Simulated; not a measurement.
**Collinear magnetic orders of KMnF3**

A self-consistent run ends on one state, which hangs on the start. Several orders of KMnF3 are therefore started and their energies compared.

Calculated with an electronic-structure code; PBE with U = 4 eV on Mn d; plane-wave spin-polarised DFT, collinear, PAW, self-consistent single point; PAW set soft_1.

## 1. The structure

Symmetry: Pm-3m, No. 221, cubic system. Conventional cell: a = 4.189 Å, b = 4.189 Å, c = 4.189 Å, α = 90.00°, β = 90.00°, γ = 90.00°. Nearest to K lie 12 F at 2.96 Å. Nearest to Mn lie 6 F at 2.09 Å. Nearest to F lie 2 Mn at 2.09 Å and 4 K at 2.96 Å. Farther neighbours and most contacts between anions are not listed.

## 2. Run 1 (ferro +)

The first start has every moment pointing the same way.

input.yaml reads:

```yaml
crystal:
  lattice:
    - [4.1893, 0.0, 0.0]
    - [0.0, 4.1893, 0.0]
    - [0.0, 0.0, 4.1893]
  atoms:
    - { symbol: K, position: [0.5, 0.5, 0.5] }
    - { symbol: Mn, position: [0.0, 0.0, 0.0], spin: 4.5 }
    - { symbol: F, position: [0.5, 0.0, 0.0] }
    - { symbol: F, position: [0.0, 0.5, 0.0] }
    - { symbol: F, position: [0.0, 0.0, 0.5] }
magnetization:
  spin_polarized: true
kpoints:
  mp_grid: { grid: [6, 6, 6] }
hamiltonian:
  xc: pbe
  hubbard:
    sites: [{ species: Mn, l: d, u_eff: 4.0 }]
    projectors: ortho-atomic
  pseudopotentials: { kind: paw, paw: { folder: soft_1 } }
scf:
  occupations: { method: fermi_dirac, width: 0.05 }
checkpoint:
  write: ground.run
  compress: false
  write_wavefunctions: false
  write_every: 100000
```

On the command line:

```console
dft run input.yaml --threads 4 --pin off --max-ram 8192MiB --backend cpu --events-out ev --progress --plain --runs-dir out
```

Numbers of over 12 decimals in the logs are rounded to 6 here.

What it wrote:

```text
Engine: dft, x86_64-unknown-linux-gnu
Pseudopotentials: kind: paw
Pseudopotential: K, paw, valence charge 9, recommended cutoff 420 eV (normal), soft_1/K.paw
Pseudopotential: Mn, paw, valence charge 15, recommended cutoff 420 eV (normal), soft_1/Mn.paw
Pseudopotential: F, paw, valence charge 7, recommended cutoff 420 eV (normal), soft_1/F.paw
Functional definition: PBE
  parameter kappa = 0.804
  parameter beta = 0.066725
  exchange = pbe_x(kappa = kappa, mu = beta*pi^2/3)
  correlation = pbe_c(beta = beta)
Crystal: 5 atoms, lattice volume = 73.523 Å³
Basis set: ecut = 420 eV, 1419 PW (Γ)
Bands: 30, of which v1, the nominal top of the filled ones, is band 23 counted from 1 (22 counted from 0)
Symmetry: 48 space group operations
Space group: Pm-3m (ITA 221), of the structure as read, at distance tolerance 4.2e-5 Å
Magnetic group: BNS 221.92 (UNI 1594), of the structure as read, at distance tolerance 4.2e-5 Å
k-points: 20 of 216
Non-local potential: K, projectors of the file, l = 0: 3, l = 1: 2, l = 2: 2
Non-local potential: Mn, projectors of the file, l = 0: 3, l = 1: 2, l = 2: 3, l = 3: 1
Non-local potential: F, projectors of the file, l = 0: 2, l = 1: 2, l = 2: 1
PAW form: soft (Blöchl's): semilocal exchange-correlation on the pseudo side does not see the compensation charge
PAW one-centre angular grid: K, 110 points (default); XC on 64 Gauss nodes
PAW one-centre angular grid: Mn, 590 points (default); XC on 64 Gauss nodes
PAW one-centre angular grid: F, 110 points (default); XC on 64 Gauss nodes
Initial density: superposition of atomic densities (chi_scale 0.1, normalization cell, long waves kept (reshape's long-wave potential 0.00 eV rms))
Starting moments: Σ|m| = 4.5 μB on 1 of 5 sites
Initial wavefunctions: pseudopotential atomic-orbital guess
Functional: x = pbe(κ = 0.804, μ = 0.219515), c = pbe(β = 0.066725)
SCF iter   1: F=—  HF=-7879.556871 eV  |F-HF|=—  |Δ(HF+E_count)|=         —  Δρ=4.06e-1 (↑1.64e-1 ↓4.06e-1)  dr2=2.23e2  dr2_m=1.29e1  M=2.283 μB ∫|m|=2.283 μB  β_m=0.30  ethr=3.10e-3  ⟨swp⟩=6.1  Hψ=5032  notcnv=0
preconditioner: auto → Kerker (q_TF=auto, 2.514 Å⁻¹)  [metal: Δε(μ)=0.022 eV  Ē_g=13.147 eV  σ=0.050 eV  W_gap=0.11  n_scr=18 (ndim 8)  ℏωp=25.6 eV  f_vac=0.013  D(μ)=10.41/eV (n_scr^D=170)]
spin=Collinear: Kerker preconditioning applied to the charge; magnetization (m = ρ↑ − ρ↓) channel mixes plain (no charge-response kernel on spin).
SCF iter   2: F=—  HF=-7866.180845 eV  |F-HF|=—  |Δ(HF+E_count)|=    1.34e1  Δρ=9.35e-2 (↑5.67e-2 ↓9.35e-2)  dr2=5.02e0  dr2_m=1.85e0  M=5.000 μB ∫|m|=5.000 μB  β_m=1.00  ethr=3.10e-3  ⟨swp⟩=3.9  Hψ=3436  notcnv=0  defer=43
preconditioner: auto → Resta (q_TF=auto, 2.514 Å⁻¹)  ε∞=3.8  [insulator: Δε(μ)=1.011 eV  Ē_g=15.360 eV  σ=0.050 eV  W_gap=1.00  n_scr=18 (ndim 8)  ℏωp=25.6 eV  f_vac=0.006  D(μ)=0.00/eV (n_scr^D=0)  ε∞_Penn≈3.8]
spin=Collinear: Resta preconditioning applied to the charge; magnetization (m = ρ↑ − ρ↓) channel mixes plain (no charge-response kernel on spin).
SCF iter   3: F=—  HF=-7864.802766 eV  |F-HF|=—  |Δ(HF+E_count)|=    1.38e0  Δρ=3.27e-2 (↑2.71e-2 ↓3.27e-2)  dr2=1.56e0  dr2_m=2.70e-2  M=5.000 μB ∫|m|=5.006 μB  β_m=1.00  ethr=3.10e-3  ⟨swp⟩=2.5  Hψ=2727  notcnv=0  defer=66
SCF iter   4: F=—  HF=-7865.107900 eV  |F-HF|=—  |Δ(HF+E_count)|=   3.05e-1  Δρ=1.69e-2 (↑1.69e-2 ↓9.37e-3)  dr2=2.97e-1  dr2_m=3.81e-2  M=5.000 μB ∫|m|=5.005 μB  β_m=0.30  ethr=3.10e-3  ⟨swp⟩=2.5  Hψ=2690  notcnv=0  defer=83
Mixer restart at iter 4: flushing history
spin-set hold released at iteration 4 (site moments contracting): the magnetisation degrees of freedom join the quasi-Newton model from the next iteration; the mixer history was flushed
SCF iter   5: F=—  HF=-7865.321406 eV  |F-HF|=—  |Δ(HF+E_count)|=   2.14e-1  Δρ=7.31e-3 (↑7.31e-3 ↓5.15e-3)  dr2=8.38e-2  dr2_m=1.11e-2  M=5.000 μB ∫|m|=5.006 μB  β_m=0.53  ethr=6.60e-4  ⟨swp⟩=2.5  Hψ=2305  notcnv=0  defer=82
SCF iter   6: F=—  HF=-7865.611476 eV  |F-HF|=—  |Δ(HF+E_count)|=   2.90e-1  Δρ=3.26e-3 (↑3.26e-3 ↓2.64e-3)  dr2=2.01e-2  dr2_m=1.39e-3  M=5.000 μB ∫|m|=5.005 μB  β_m=0.58  ethr=1.86e-4  ⟨swp⟩=3.0  Hψ=2399  notcnv=0  defer=82
SCF iter   7: F=—  HF=-7865.625602 eV  |F-HF|=—  |Δ(HF+E_count)|=   1.41e-2  Δρ=9.46e-4 (↑8.28e-4 ↓9.46e-4)  dr2=2.86e-3  dr2_m=8.09e-5  M=5.000 μB ∫|m|=5.004 μB  β_m=0.78  ethr=4.47e-5  ⟨swp⟩=2.4  Hψ=2254  notcnv=0  defer=82
SCF iter   8: F=—  HF=-7865.626021 eV  |F-HF|=—  |Δ(HF+E_count)|=   4.19e-4  Δρ=4.90e-4 (↑4.90e-4 ↓4.09e-4)  dr2=4.61e-4  dr2_m=7.88e-6  M=5.000 μB ∫|m|=5.004 μB  β_m=0.74  ethr=6.36e-6  ⟨swp⟩=2.1  Hψ=1888  notcnv=0  defer=82
SCF iter   9: F=—  HF=-7865.625995 eV  |F-HF|=—  |Δ(HF+E_count)|=   2.67e-5  Δρ=1.28e-4 (↑1.28e-4 ↓1.12e-4)  dr2=4.16e-5  dr2_m=2.86e-7  M=5.000 μB ∫|m|=5.004 μB  β_m=0.87  ethr=1.02e-6  ⟨swp⟩=2.2  Hψ=1906  notcnv=0  defer=82
SCF iter  10: F=—  HF=-7865.626004 eV  |F-HF|=—  |Δ(HF+E_count)|=   9.59e-6  Δρ=1.50e-5 (↑1.43e-5 ↓1.50e-5)  dr2=2.49e-7  dr2_m=7.34e-8  M=5.000 μB ∫|m|=5.004 μB  β_m=0.94  ethr=9.24e-8  ⟨swp⟩=2.2  Hψ=1819  notcnv=0  defer=82
iter 11 met the thresholds in force, and the SCF goes on: an eigenvalue changes by 0.68 meV, over its tolerance of 0.50 meV (output.eigenvalues, Limitations)
SCF iter  11: F=-7865.626005 eV  HF=-7865.626005 eV  |F-HF|=1.98e-8  |Δ(HF+E_count)|=   3.62e-7  Δρ=6.23e-6 (↑6.23e-6 ↓3.07e-6)  dr2=3.18e-8  dr2_m=3.57e-9  M=5.000 μB ∫|m|=5.004 μB  β_m=0.97  ethr=2.22e-10  ⟨swp⟩=9.0  Hψ=4306  notcnv=0
iter 12 met the thresholds in force, and the SCF goes on: an eigenvalue changes by 0.06 meV, over its tolerance of 0.05 meV (output.eigenvalues, Limitations)
SCF iter  12: F=-7865.626005 eV  HF=-7865.626005 eV  |F-HF|=1.23e-9  |Δ(HF+E_count)|=   2.70e-8  Δρ=6.31e-7 (↑6.31e-7 ↓5.60e-7)  dr2=8.55e-10  dr2_m=3.08e-11  M=5.000 μB ∫|m|=5.004 μB  β_m=1.00  ethr=7.07e-11  ⟨swp⟩=1.0  Hψ=3240  notcnv=0
Mixer restart at iter 12: flushing history
SCF iter  13: F=-7865.626005 eV  HF=-7865.626005 eV  |F-HF|=3.90e-10  |Δ(HF+E_count)|=   1.65e-9  Δρ=5.37e-7 (↑5.37e-7 ↓3.67e-7)  dr2=4.23e-10  dr2_m=1.60e-11  M=5.000 μB ∫|m|=5.004 μB  ethr=1.90e-12  ⟨swp⟩=1.0  Hψ=3351  notcnv=0
SCF 1 converged in 13 iterations: F = -7865.626005 eV  dr2 = 4.23e-10
  greatest PAW one-centre occupation: 1.001 electrons in one spin orbital (limit 2), on the Mn atom at site 1 (counted from 0), in its partial waves of l = 1
SCF converged after 13 iterations
an eigenvalue changed by more than its tolerance at an iteration that met the thresholds in force, so the SCF went on 2 times, its first undamped step at iteration 12: the last check found none over its tolerance
Magnetization: 5.0000 μB (25.0000 up, 20.0000 down)
Absolute magnetization: 5.0040 μB (∫|ρ↑−ρ↓|, with the PAW one-centre terms)
Spin contamination: 0.0038 ħ² per cell (⟨S²⟩ above its minimum at these occupations)
Per-site moments (μB) at R_I (Å): [(0.000746688, 1.221942), (4.219276, 0.864043), (0.054961, 0.864043), (0.054961, 0.864043), (0.054961, 0.864043)]
Free energy (F): -7865.626005 eV
Harris-Foulkes:  -7865.626005 eV  (|F-HF|=3.90e-10)
Internal energy: -7865.626005 eV  (E = F + TS)
E sigma→0 (E₀):  -7865.626005 eV
Fermi energy:    7.458402 eV
--- Per-component energies (eV) ---
  E_band       = -532.482151
  E_kinetic    = 1161.434808
  E_local      = -5198.309794  (includes V_loc(G=0)·N_el)
  E_nonlocal   = 747.183036
  E_hartree    = 1987.199069
  E_xc         = -473.596907
  E_vxc        = -598.343360  (∫ρ·V_xc dr)
  E_hubbard    = 0.447185  (on-site DFT+U / exact-exchange correction)
  E_vhub       = -9.524441  (the Hubbard potential's part of the band-sum identity)
  E_paw        = -2732.296238  (= ΣΔE_a)
  E_vpaw       = -609.322226  (= ΣTr[D̂ρ^β])
  E_aug_tail   = 0.002135  (compensation charges beyond the density's cutoff)
  E_ewald      = -3357.689299
  E_smearing   = -0.000000  (= −TS)
  E_closure    = -0.000000  (closes the sum)
  Σ components = -7865.626005   (vs F -7865.626005, Δ=0.00e0)
Occupation matrices written to <dir>
```

The job ended after 1.4 s (4 threads of AMD EPYC 9R05 (Zen 5), shared host; peak memory 0.45 GiB; 3.2 s of CPU time).

Reading the cycles: dr2 is the Hartree energy of the density residual (eV), the measure of convergence; HF is the Harris–Foulkes estimate of the energy, which meets the free energy F at convergence.

Site moment by atom:

| atom | site moment (μB) |
| --- | --- |
| K1 | 0.00 |
| Mn2 | 4.22 |
| F3 | 0.05 |
| F4 | 0.05 |
| F5 | 0.05 |

The run ends ferromagnetic, with moments up to 4.22 μB.

## 3. Start 2: antiferro q=(0,1/2,1/2) +−

Wavevectors q are in fractions of the reciprocal vectors of the first cell as typed.

Now an order with opposed moments, at the same cutoff and smearing.

To compare like with like, the orbital state of the lowest run so far is carried over.

This order needs a doubled cell of 10 atoms.

input.yaml reads:

```yaml
crystal:
  lattice:
    - [4.1893, 0.0, 0.0]
    - [0.0, 8.3786, 0.0]
    - [0.0, 4.1893, 4.1893]
  atoms:
    - { symbol: K, position: [0.5, 0.0, 0.5] }
    - { symbol: K, position: [0.5, 0.5, 0.5] }
    - { symbol: Mn, position: [0.0, 0.0, 0.0], spin: 4.5 }
    - { symbol: Mn, position: [0.0, 0.5, 0.0], spin: -4.5 }
    - { symbol: F, position: [0.5, 0.0, 0.0] }
    - { symbol: F, position: [0.5, 0.5, 0.0] }
    - { symbol: F, position: [0.0, 0.25, 0.0] }
    - { symbol: F, position: [0.0, 0.75, 0.0] }
    - { symbol: F, position: [0.0, 0.75, 0.5] }
    - { symbol: F, position: [0.0, 0.25, 0.5] }
magnetization:
  spin_polarized: true
kpoints:
  mp_grid: { grid: [6, 3, 6] }
hamiltonian:
  xc: pbe
  hubbard:
    occupation_matrices:
      a1_more:
        matrix:
          - [0.9948, 0.0, 0.0, 0.0, 0.0]
          - [0.0, 0.998, 0.0, 0.0, 0.0]
          - [0.0, 0.0, 0.998, 0.0, 0.0]
          - [0.0, 0.0, 0.0, 0.9948, 0.0]
          - [0.0, 0.0, 0.0, 0.0, 0.998]
      a1_less:
        matrix:
          - [0.0723, 0.0, 0.0, 0.0, 0.0]
          - [0.0, 0.026, 0.0, 0.0, 0.0]
          - [0.0, 0.0, 0.026, 0.0, 0.0]
          - [0.0, 0.0, 0.0, 0.0723, 0.0]
          - [0.0, 0.0, 0.0, 0.0, 0.026]
    sites:
      - { site: 2, l: d, u_eff: 4.0, starting_ns: [{ spin: up, occupation_matrix: a1_more }, { spin: down, occupation_matrix: a1_less }] }
      - { site: 3, l: d, u_eff: 4.0, starting_ns: [{ spin: up, occupation_matrix: a1_less }, { spin: down, occupation_matrix: a1_more }] }
    projectors: ortho-atomic
  pseudopotentials: { kind: paw, paw: { folder: soft_1 } }
scf:
  occupations: { method: fermi_dirac, width: 0.05 }
  lower_state_search: "off"
checkpoint:
  write: ground.run
  compress: false
  write_wavefunctions: false
  write_every: 100000
output:
  write_density: true
  write_potential: true
  elf: true
  volumetric_format: npy
```

What it wrote:

```text
[...]
Crystal: 10 atoms, lattice volume = 147.046 Å³
Basis set: ecut = 420 eV, 2871 PW (Γ)
Bands: 60, of which v1, the nominal top of the filled ones, is band 45 counted from 1 (44 counted from 0)
Symmetry: 16 space group operations
[...]
k-points: 24 of 108
[...]
Starting moments: Σ|m| = 9 μB on 2 of 10 sites
Starting magnetic order: antiferromagnet; a translation exchanges its spin sublattices: spin-degenerate at every k-point
[...]
SCF iter   1: F=—  HF=-15759.102775 eV  |F-HF|=—  |Δ(HF+E_count)|=         —  Δρ=3.02e-1 (↑3.02e-1 ↓3.02e-1)  dr2=4.31e2  dr2_m=2.31e1  M=0.000 μB ∫|m|=3.501 μB  β_m=0.30  ethr=3.10e-3  ⟨swp⟩=7.5  Hψ=5796  notcnv=0  defer=23
[...]
SCF iter  13: F=-15731.296281 eV  HF=-15731.296281 eV  |F-HF|=1.45e-9  |Δ(HF+E_count)|=   2.02e-8  Δρ=4.79e-7 (↑4.79e-7 ↓4.79e-7)  dr2=1.00e-9  dr2_m=8.98e-12  M=0.000 μB ∫|m|=9.761 μB  ethr=3.13e-11  ⟨swp⟩=1.1  Hψ=3488  notcnv=0
SCF 1 converged in 13 iterations: F = -15731.296281 eV  dr2 = 1.00e-9
[...]
SCF converged after 13 iterations
[...]
Magnetization: 0.0000 μB (45.0000 up, 45.0000 down)
Absolute magnetization: 9.7655 μB (∫|ρ↑−ρ↓|, with the PAW one-centre terms)
[...]
Per-site moments (μB) at R_I (Å): [(2.546473991664217e-16, 1.221942), (-2.546473991664217e-16, 1.221942), (4.204382, 0.864043), (-4.204382, 0.864043), (0.052201, 0.864043), (-0.052201, 0.864043), (-3.1450181857280296e-16, 0.864043), (7.375968221277754e-16, 0.864043), (9.767940259844925e-17, 0.864043), (-9.767940259844937e-17, 0.864043)]
Free energy (F): -15731.296281 eV
[...]
Internal energy: -15731.296281 eV  (E = F + TS)
E sigma→0 (E₀):  -15731.296281 eV
Fermi energy:    7.353092 eV
[...]
--- Specified on-site occupations, and those of the state reported ---
  electrons in the specified blocks: 10.4124 specified, 10.4351 found
  site 2 (l=d) ↓: largest change of an orbital's occupation 0.0066; electrons 0.2226 specified, 0.2329 found; spectral distance 0.0070
  site 3 (l=d) ↑: largest change of an orbital's occupation 0.0066; electrons 0.2226 specified, 0.2329 found; spectral distance 0.0070
[...]
--- Band table (eV; the first three rows and the last of 48) ---
  k-point 0 ↑: bands = [... 41 lower, 3.1760, 3.2608, 3.5900, 4.8027, 8.9959, 10.8853, 10.8853, 11.0441, ... 11 higher]
  k-point 1 ↑: bands = [... 41 lower, 3.2286, 3.3845, 3.6376, 4.8255, 9.4357, 10.8933, 10.8991, 11.0612, ... 11 higher]
  k-point 2 ↑: bands = [... 41 lower, 3.2382, 3.5663, 3.6732, 4.6926, 10.4082, 10.9213, 10.9272, 11.1035, ... 11 higher]
  k-point 23 ↓: bands = [... 41 lower, 3.7127, 3.7446, 4.8026, 5.5897, 11.0780, 11.2565, 11.2958, 11.6889, ... 11 higher]
Occupation matrices written to <dir>
```

Run time: 1.9 s. Hardware: 4 threads; peak memory 0.83 GiB; 6.9 s of CPU time.

Site moment by atom:

| atom | site moment (μB) |
| --- | --- |
| K1 | 0.00 |
| K2 | 0.00 |
| Mn3 | 4.20 |
| Mn4 | -4.20 |
| F5 | 0.05 |
| F6 | -0.05 |
| F7 | 0.00 |
| F8 | 0.00 |
| F9 | 0.00 |
| F10 | 0.00 |

The run ends antiferromagnetic, with moments up to 4.20 μB, 4.43 meV an atom below the first run in free energy.

## 4. Start 3: antiferro q=(1/2,1/2,1/2) +−

The density is converged from the given moments; the state reached depends on that start.

The shells start from the occupation matrices of the lowest run so far, in the hope that the orders share one orbital state.

The cell is doubled to 10 atoms to hold this order.

This run holds the same structure in another cell (a 4.189 → 8.379 Å, b 8.379 → 5.925 Å, α 45.0 → 60.0°, β 90.0 → 45.0°, γ 90.0 → 45.0°).

input.yaml reads:

```yaml
crystal:
  lattice:
    - [8.3786, 0.0, 0.0]
    - [4.1893, 4.1893, 0.0]
    - [4.1893, 0.0, 4.1893]
  atoms:
    - { symbol: K, position: [0.75, 0.5, 0.5] }
    - { symbol: K, position: [0.25, 0.5, 0.5] }
    - { symbol: Mn, position: [0.0, 0.0, 0.0], spin: 4.5 }
    - { symbol: Mn, position: [0.5, 0.0, 0.0], spin: -4.5 }
    - { symbol: F, position: [0.25, 0.0, 0.0] }
    - { symbol: F, position: [0.75, 0.0, 0.0] }
    - { symbol: F, position: [0.75, 0.5, 0.0] }
    - { symbol: F, position: [0.25, 0.5, 0.0] }
    - { symbol: F, position: [0.75, 0.0, 0.5] }
    - { symbol: F, position: [0.25, 0.0, 0.5] }
magnetization:
  spin_polarized: true
kpoints:
  mp_grid: { grid: [3, 6, 6] }
hamiltonian:
  xc: pbe
  hubbard:
    occupation_matrices:
      a1_more:
        matrix:
          - [0.9939, 0.0, 0.0, -0.0002, 0.0]
          - [0.0, 0.998, 0.0, 0.0, 0.0]
          - [0.0, 0.0, 0.998, 0.0, 0.0]
          - [-0.0002, 0.0, 0.0, 0.9942, 0.0]
          - [0.0, 0.0, 0.0, 0.0, 0.998]
      a1_less:
        matrix:
          - [0.0778, 0.0, 0.0, 0.002, 0.0]
          - [0.0, 0.0264, 0.0, 0.0, 0.0]
          - [0.0, 0.0, 0.0268, 0.0, 0.0]
          - [0.002, 0.0, 0.0, 0.0755, 0.0]
          - [0.0, 0.0, 0.0, 0.0, 0.0264]
    sites:
      - { site: 2, l: d, u_eff: 4.0, starting_ns: [{ spin: up, occupation_matrix: a1_more }, { spin: down, occupation_matrix: a1_less }] }
      - { site: 3, l: d, u_eff: 4.0, starting_ns: [{ spin: up, occupation_matrix: a1_less }, { spin: down, occupation_matrix: a1_more }] }
    projectors: ortho-atomic
  pseudopotentials: { kind: paw, paw: { folder: soft_1 } }
scf:
  occupations: { method: fermi_dirac, width: 0.05 }
  lower_state_search: "off"
checkpoint:
  write: ground.run
  compress: false
  write_wavefunctions: false
  write_every: 100000
```

What it wrote:

```text
[...]
Free energy (F): -15731.315684 eV
[...]
Internal energy: -15731.315684 eV  (E = F + TS)
E sigma→0 (E₀):  -15731.315684 eV
Fermi energy:    7.060189 eV
[...]
--- Specified on-site occupations, and those of the state reported ---
  electrons in the specified blocks: 10.4300 specified, 10.4429 found
[...]
Occupation matrices written to <dir>
[key lines of the parts left out:]
SCF converged after 12 iterations
Magnetization: 0.0000 μB (45.0000 up, 45.0000 down)
```

Wall time 2.2 s (4 threads); peak memory 0.89 GiB; 8 s of CPU time.

Site moment by atom:

| atom | site moment (μB) |
| --- | --- |
| K1 | 0.00 |
| K2 | 0.00 |
| Mn3 | 4.20 |
| Mn4 | -4.20 |
| F5 | 0.00 |
| F6 | 0.00 |
| F7 | 0.00 |
| F8 | 0.00 |
| F9 | 0.00 |
| F10 | 0.00 |

The run ends antiferromagnetic, with moments up to 4.20 μB, 6.37 meV an atom below the first run in free energy.

## 5. Order 4, typed as antiferro q=(0,0,1/2) +−

The density is converged from the given moments; the state reached depends on that start.

To compare like with like, the orbital state of the lowest run so far is carried over.

The cell is doubled to 10 atoms to hold this order.

This run holds the same structure in another cell (a 8.379 → 4.189 Å, b 5.925 → 4.189 Å, c 5.925 → 8.379 Å, α 60.0 → 90.0°, β 45.0 → 90.0°, γ 45.0 → 90.0°).

input.yaml reads:

```yaml
crystal:
  lattice:
    - [4.1893, 0.0, 0.0]
    - [0.0, 4.1893, 0.0]
    - [0.0, 0.0, 8.3786]
  atoms:
    - { symbol: K, position: [0.5, 0.5, 0.25] }
    - { symbol: K, position: [0.5, 0.5, 0.75] }
    - { symbol: Mn, position: [0.0, 0.0, 0.0], spin: 4.5 }
    - { symbol: Mn, position: [0.0, 0.0, 0.5], spin: -4.5 }
    - { symbol: F, position: [0.5, 0.0, 0.0] }
    - { symbol: F, position: [0.5, 0.0, 0.5] }
    - { symbol: F, position: [0.0, 0.5, 0.0] }
    - { symbol: F, position: [0.0, 0.5, 0.5] }
    - { symbol: F, position: [0.0, 0.0, 0.25] }
    - { symbol: F, position: [0.0, 0.0, 0.75] }
magnetization:
  spin_polarized: true
kpoints:
  mp_grid: { grid: [6, 6, 3] }
hamiltonian:
  xc: pbe
  hubbard:
    occupation_matrices:
      a1_more:
        matrix:
          - [0.9938, 0.0, 0.0, 0.0, 0.0]
          - [0.0, 0.998, 0.0, 0.0, 0.0]
          - [0.0, 0.0, 0.998, 0.0, 0.0]
          - [0.0, 0.0, 0.0, 0.9938, 0.0]
          - [0.0, 0.0, 0.0, 0.0, 0.998]
      a1_less:
        matrix:
          - [0.0786, 0.0, 0.0, 0.0, 0.0]
          - [0.0, 0.0268, 0.0, 0.0, 0.0]
          - [0.0, 0.0, 0.0268, 0.0, 0.0]
          - [0.0, 0.0, 0.0, 0.0786, 0.0]
          - [0.0, 0.0, 0.0, 0.0, 0.0268]
    sites:
      - { site: 2, l: d, u_eff: 4.0, starting_ns: [{ spin: up, occupation_matrix: a1_more }, { spin: down, occupation_matrix: a1_less }] }
      - { site: 3, l: d, u_eff: 4.0, starting_ns: [{ spin: up, occupation_matrix: a1_less }, { spin: down, occupation_matrix: a1_more }] }
    projectors: ortho-atomic
  pseudopotentials: { kind: paw, paw: { folder: soft_1 } }
scf:
  occupations: { method: fermi_dirac, width: 0.05 }
  lower_state_search: "off"
checkpoint:
  write: ground.run
  compress: false
  write_wavefunctions: false
  write_every: 100000
```

What it wrote:

```text
[...]
Crystal: 10 atoms, lattice volume = 147.046 Å³
Basis set: ecut = 420 eV, 2841 PW (Γ)
Bands: 60, of which v1, the nominal top of the filled ones, is band 45 counted from 1 (44 counted from 0)
Symmetry: 16 space group operations
[...]
k-points: 20 of 108
[...]
Starting moments: Σ|m| = 9 μB on 2 of 10 sites
[...]
Free energy (F): -15731.274220 eV
[...]
Internal energy: -15731.274220 eV  (E = F + TS)
E sigma→0 (E₀):  -15731.274220 eV
Fermi energy:    7.552833 eV
[...]
--- Specified on-site occupations, and those of the state reported ---
  electrons in the specified blocks: 10.4384 specified, 10.4271 found
[...]
Occupation matrices written to <dir>
[key lines of the parts left out:]
SCF converged after 14 iterations
Magnetization: 0.0000 μB (45.0000 up, 45.0000 down)
```

It took 1.6 s on 4 threads; peak memory 0.76 GiB.

The run ends antiferromagnetic, with moments up to 4.21 μB, 2.22 meV an atom below the first run in free energy.

(Continued in part 2 of 2.)

[Logs and program files are shortened in this print: banners, set-up blocks, solver, clock and traceback lines can be left out without a mark of their own.]

[Logs are printed without paths, hosts, clocks, repeated set-up lines and the standing remarks that a program may print on its own settings, such as how far it seeks lower states.]

[Hosts, paths, dates, database ids (printed as entryN), source tags and the programs' standing remarks are cut or masked in the printed files.]

[Where a cell is said to come from a database of computed structures, the database is the Materials Project.]
